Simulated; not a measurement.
# V_K in KCl (Fm-3m), charge +1, part 2 of 2

Wanted: the geometry of V_K at charge +1 in KCl (Fm-3m), and the states that it brings. We take a cell of 54 host atoms with 1 K taken out.

Plane-wave PAW DFT, PBEsol; relaxation and single points of a defect supercell at fixed charge in a uniform background.

So far. Step 2 (Relaxing the atoms, PBEsol): After 80 cycles the residual stands at 0.15, against 0.15 at cycle 41 and a least value of 0.043. The cap of 80 cycles in the input ended the loop.

## 4. Single point on the relaxed structure

Level of this step: plane-wave PAW DFT, PBEsol; single point of a charged defect supercell on the structure relaxed with PBEsol.

Defect states can disperse in a cell of this size, so the energy is taken again at a 2×2×2 shifted mesh, on the relaxed structure. This run also reports how far each state near the gap is spread.

The sampling is now a 2×2×2 shifted mesh.

Input file qp1.point/input.yaml:

```yaml
crystal:
  checkpoint: "../qp1.relax_smeared.run"
  host: checkpoint
total_charge: 1
basis:
  ecutwfc: 420
  xc_grid: 2
hamiltonian:
  xc: pbesol
kpoints:
  mp_grid: { grid: [2, 2, 2], shift: [0.5, 0.5, 0.5] }
scf:
  occupations: { method: fermi_dirac, width: 0.01 }
  max_iter: 80
output:
  forces: true
  eigenvalues: true
  charged_corrections:
    epsilon: 2.38
    static_epsilon: 5.25
    defect_position: [0.666667, 0.666667, 0.333333]
  eigenstates: { localisation: true }
  populations: true
  band_densities: [{ bands: [v1, v1] }, { bands: [c1, c1] }]
  write_density: true
  write_potential: true
  volumetric_format: npy
checkpoint:
  read: "../qp1.relax_smeared.run"
  write: "../qp1.point.run"
  compress: false
  write_wavefunctions: false
  write_every: 100000
```

The run is started by

```bash
$ dft run input.yaml --threads 4 --pin off --max-ram 14131MiB --backend cpu --events-out ev --progress --plain --runs-dir out
```

Numbers of over 12 decimals in the logs are rounded to 6 here.

Log:

```text
[...]
crystal.checkpoint: the structure is that of <dir>, a `relax` run, at its step 4: its result, under pbesol at a charge of 1 e; 53 atoms read, 0 with a starting moment; crystal.structure_sha256 for this input is
[...]
Crystal: 53 atoms, lattice volume = 1642.389 Å³
Basis set: ecut = 420 eV, 32143 PW (Γ), exchange–correlation on 180×180×180 points (8 copies of the dense FFT grid, shifted against one another)
Bands: 264, of which v1, the nominal top of the filled ones, is band 211 counted from 1 (210 counted from 0)
Symmetry: 1 space group operations
[...]
k-points: 4 of 8 (time reversal used)
[...]
SCF iter  13: F=-68159.297772 eV  HF=-68159.297772 eV  |F-HF|=1.14e-8  |Δ(HF+E_count)|=   2.11e-8  Δρ=8.95e-7  dr2=2.22e-8  ethr=2.37e-11  ⟨swp⟩=17.2  Hψ=7359  notcnv=0
SCF 1 converged in 13 iterations: F = -68159.297772 eV  dr2 = 2.22e-8
[...]
WARN: The input density's exchange-correlation potential varies sharply where the density is thin. Do not read a vacuum level from v_tot or v_xc, or from such a field of the output density. [...]
SCF converged after 13 iterations
Free energy (F): -68159.297772 eV
[...]
Internal energy: -68159.271642 eV  (E = F + TS)
E sigma→0 (E₀):  -68159.284707 eV
Entropy (-TS):   -0.026129 eV (-0.493 meV/atom)
Fermi energy:    0.643902 eV
[...]
--- Forces (eV/Å), atoms counted from 1 ---
  atom   1  K     -0.00432423    -0.00451594     0.00521435
  atom   2  Cl     0.00124667     0.00085480    -0.00264456
  [... 18 atoms left out ...]
  atom  21  K      0.00612819    -0.00157644     0.00103340
  [... 6 atoms left out ...]
  atom  28  Cl    -0.00014046    -0.00262408    -0.00683940
  [... 3 atoms left out ...]
  atom  32  Cl    -0.00195680    -0.00635894     0.00126386
  [... 1 atom left out ...]
  atom  34  Cl     0.00613675    -0.00080756    -0.00059148
  atom  35  K      0.00010335     0.00163753    -0.00027725
  [... 8 atoms left out ...]
  atom  44  Cl    -0.00322559    -0.00310875     0.00137405
  atom  45  K      0.00299803     0.00216793     0.00024310
  atom  46  Cl     0.00285201     0.00841615     0.00020478
  atom  47  K      0.00125319     0.00239372    -0.00151940
  [... 2 atoms left out ...]
  atom  50  Cl     0.00184875     0.00034485     0.00545478
  [... 3 atoms left out ...]
  max |Σ_I F_I| component: 1.07e-5 eV/Å
--- Charged-cell corrections in eV (Makov–Payne, q = +1.000 e, ε = 2.380 of the electrons, 5.250 with the ions) ---
[...]
E_corr1          = +0.740558  (monopole, q²α_M/2εL)
  F Makov-Payne    = n/a  (the rows are of the electrons' constant alone; dft place-levels tells what screens the charge)
[...]
--- Band table (eV) ---
[...]
[... further k-points left out ...]
--- Löwdin populations: 53 sites ---
  site symbol       q [e]
     0      K      8.2392
     1     Cl      7.6512
  [... 18 atoms left out ...]
    20      K      8.2324
  [... 6 atoms left out ...]
    27     Cl      7.6009
  [... 3 atoms left out ...]
    31     Cl      7.6016
  [... 1 atom left out ...]
    33     Cl      7.6008
    34      K      8.2324
  [... 8 atoms left out ...]
    43     Cl      7.6014
    44      K      8.2324
    45     Cl      7.6006
    46      K      8.2324
  [... 2 atoms left out ...]
    49     Cl      7.6011
  [... 3 atoms left out ...]
  spilling = 0.003475 (of n_electrons = 422.000000)
--- Band densities, each state counted as filled ---
  window                                       electrons  max residual (eV)  cut levels
  bands: [v1, v1]                               2.000000             2.6e-8           1
  bands: [c1, c1]                               2.000000             2.6e-8           1
```

The job ended after 2.6 min (4 threads of Arm Neoverse V2, shared host; peak memory 7.1 GiB; 9.9 min of CPU time).

Under PBEsol at a 2×2×2 shifted mesh the largest force component on this structure is 0.01 eV/Å.

From eigenstates.tsv, first k-point; energies on the run's zero. The participation number counts the atoms that a state is spread over, of 53; bands count from 0.

```csv
spin,band,energy (eV),occupation,participation,largest share on,share
both,204,0.518,2.00,21.0,Cl34,0.07
both,205,0.533,2.00,17.4,Cl34,0.11
both,206,0.533,2.00,17.4,Cl32,0.13
both,207,0.601,1.97,7.5,Cl44,0.23
both,208,0.601,1.97,7.4,Cl32,0.21
both,209,0.609,1.94,24.8,Cl28,0.06
both,210,0.669,0.14,24.7,Cl50,0.07
both,211,0.669,0.14,24.8,Cl34,0.08
both,212,6.110,0.00,52.8,K3,0.02
both,213,7.203,0.00,52.5,K5,0.02
both,214,7.488,0.00,50.7,K17,0.03
```

Valence electrons by atom (Löwdin), nearest atoms first, with the excess over far atoms of the same element, which can also hold differences between inequivalent host sites (the log counts sites from 0):

```csv
atom,distance from the centre (Å),electrons,excess
Cl28,3.27,7.601,-0.052
Cl32,3.27,7.602,-0.051
Cl46,3.27,7.601,-0.052
Cl44,3.28,7.601,-0.051
Cl34,3.28,7.601,-0.052
Cl50,3.28,7.601,-0.052
K47,4.36,8.232,-0.005
K21,4.36,8.232,-0.005
```

Electrostatic potential energy in the ac plane at fractional y = 0.667, through the centre, with atoms of K within 0.45 Å of it. With pseudopotentials it is smooth inside the atoms' cores, unlike the true potential.

Ten even steps from '0' (-41 eV) to '9' (9 eV), each cell a mean:
```
0047999998730026899999851015899999862
6568999999986557899999987657899999987
9889999999999888999999999988999999999
9999999999999999999999999999999999999
9999999999999999999999999999999999999
8999999998888999999998888999999998888
4789999987534689999998533589999998632
0168999998400148999998500037999998620
0037999999730016899999741005899999862
6568899999986446899999986546899999987
9889999999999888999999999888999999999
9999999999999999999999999999999999999
9999999999999999999999999999999999999
8999999998888999999999999999999998888
4789999987423689999999999999999998632
0268999998400047999999999999999998610
0047999999731016899999999999999999851
5568999999986557899999999999999999987
9889999999999888999999999999999999999
9999999999999999999999999999999999999
9999999999999999999999999999999999999
8999999998888999999998878899999998878
4789999987423689999998522479999998632
0268999997300048999998510027899998610
```
Columns run along a (13.2 Å; values clipped at the 3rd and 97th percentile), rows up along c (13.2 Å). Atoms in or near the plane, at fractional coordinates: K at (0.00, 0.00), K at (0.00, 0.33), K at (0.00, 0.67), K at (0.33, 0.00), K at (0.34, 0.33), K at (0.34, 0.66), K at (0.67, 0.00), K at (0.67, 0.66).

Valence density in the ac plane at fractional y = 0.667, through the centre, with atoms of K within 0.45 Å of it. It is the smooth field of the valence electrons, not physical close to the nuclei.

Ten even steps from '0' (0.0 e/Å³) to '9' (4.1 e/Å³), each cell a mean:
```
8730000000148851000000026872000000026
2210000000001221000000001221000000000
0000000000000000000000000000000000000
0000000000000000000000000000000000000
0000000000000000000000000000000000000
0000000000000000000000000000000000000
3100000000243100000000244200000000145
9620000000389730000000279841000000159
8841000000148962000000037972000000026
2220000000001331000000001331000000000
0000000000000000000000000000000000000
0000000000000000000000000000000000000
0000000000000000000000000000000000000
0000000000000000000000000000000000000
3100000000354200000000000000000000245
9510000000389830000000000000000000269
8730000000147862000000000000000000026
2210000000001221000000000000000000001
0000000000000000000000000000000000000
0000000000000000000000000000000000000
0000000000000000000000000000000000000
0000000000000000000000000000000000000
3100000001354200000000255310000000245
9610000000499730000000279951000000269
```
Columns run along a (13.2 Å), rows up along c (13.2 Å). Atoms in or near the plane, at fractional coordinates: K at (0.00, 0.00), K at (0.00, 0.33), K at (0.00, 0.67), K at (0.33, 0.00), K at (0.34, 0.33), K at (0.34, 0.66), K at (0.67, 0.00), K at (0.67, 0.66).

From the caveats of place-levels on the PBEsol run of this state at a 2×2×2 shifted mesh, each cut to its opening words:

- charge +1: it parts from the run at its places by a charge that spreads by about 5.2 Å along one vector (1.9 Å or more is wide), by its potential at epsilon 2.38, taken [...]
- charge +1: its alignment with the host at atomic sites is doubtful: the cell is too small to show whether the defect's potential has decayed: take a larger one

## 5. Outcome

```json
{
 "charge": "+1",
 "total moment": "none, the run has no spin polarisation",
 "energy gained in the first finished relaxation of this state as set up": "0.24 eV, from the randomly displaced start",
 "largest displacement from the ideal sites": "0.16 Å",
 "atoms nearest to the centre": "Cl 3.27, Cl 3.27, Cl 3.27, Cl 3.28, Cl 3.28, Cl 3.28 Å",
 "states at the filling edge": "filled in part"
}
```

What this shows: At charge +1 the cell relaxes by 0.24 eV from its start (a figure that depends in part on that start) in its first finished relaxation; after the last one (PBEsol) atoms stand up to 0.16 Å from the ideal sites. place-levels (PBEsol) holds charge +1 at 2 μB (lowest) and 0 μB (0.00 eV over the lowest), and puts (+1/0) at 0.00 eV (with band filling) above the valence top, with a gap of 5.10 eV. The energy fell by 0.237 eV from the randomly displaced start; against the sites as typed, Cl44 ends farthest off, by 0.16 Å, once the mean shift is taken out. Under PBEsol at a 2×2×2 shifted mesh, some levels at the filling edge are filled in part, under a smearing of 0.01 eV. Fixed occupations did not converge here, and a width of 0.01 eV did. Keep in mind: PBEsol makes the gap too small and tends to spread out bound carriers.

[Logs are printed without paths, hosts, clocks, repeated set-up lines and the standing remarks that a program may print on its own settings, such as how far it seeks lower states.]

[Hosts, paths, dates, database ids (printed as entryN), source tags and the programs' standing remarks are cut or masked in the printed files.]

[A defect's name tells the site on which it was built; relaxed atoms can leave that site.]

[For some hosts the program warned that the k-mesh of the response run may be too coarse for force constants and the static dielectric constant; such warnings are not shown here.]
